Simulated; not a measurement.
Computed results, one entry a study.

Lattice dynamics of HfS2 (P-3m1). It takes space group P-3m1 (No. 164, trigonal). Conventional cell: a = 3.593 Å, b = 3.593 Å, c = 5.946 Å, α = 90.00°, β = 90.00°, γ = 120.00°. Nearest to Hf lie 6 S at 2.53 Å. Nearest to S lie 3 Hf at 2.53 Å. Farther neighbours and most contacts between anions are not listed. The calculation used DFT PBEsol, scalar-relativistic, plane waves, PAW, with cutoff 420 eV, 9×9×4 k-mesh, fixed occupations in one of its runs. The space group after relaxation (within 0.01 Å) is P-3m1. The volume per atom is 22.2 Å³, the gap on the k-mesh is 0.962 eV and the highest optical mode at the zone centre (no LO-TO term) is 323 cm⁻¹. The top of the zone-centre spectrum with the field is 323 cm⁻¹, the lowest optical zone-centre mode is 150 cm⁻¹ and the mean high-frequency dielectric constant is 9.02. The mean static dielectric constant is 30.7, the largest Born charge (third of the trace) is 5.14 e and the imaginary modes at Γ (the only wavevector solved) are none. It took 3 runs, 1.7 min in all on 4 threads of Arm Neoverse V2, shared host (the runs of this entry). The structure is stable against zone-centre distortions, since no mode there is imaginary; other wavevectors were not solved, so zone-boundary instabilities are untested. Without the field, the optical modes at Γ span 150 to 323 cm⁻¹. The program's warnings: field response mesh resolution. With the field response the log warns that the k mesh is coarse for the force constants too, so the frequencies may not be converged. Spin-orbit coupling is left out, which can matter for the heavy elements here. These are harmonic frequencies at zero temperature: anharmonic shifts, linewidths and thermal expansion are left out.

[Hosts, paths, dates, database ids (printed as entryN), source tags and the programs' standing remarks are cut or masked in the printed files.]
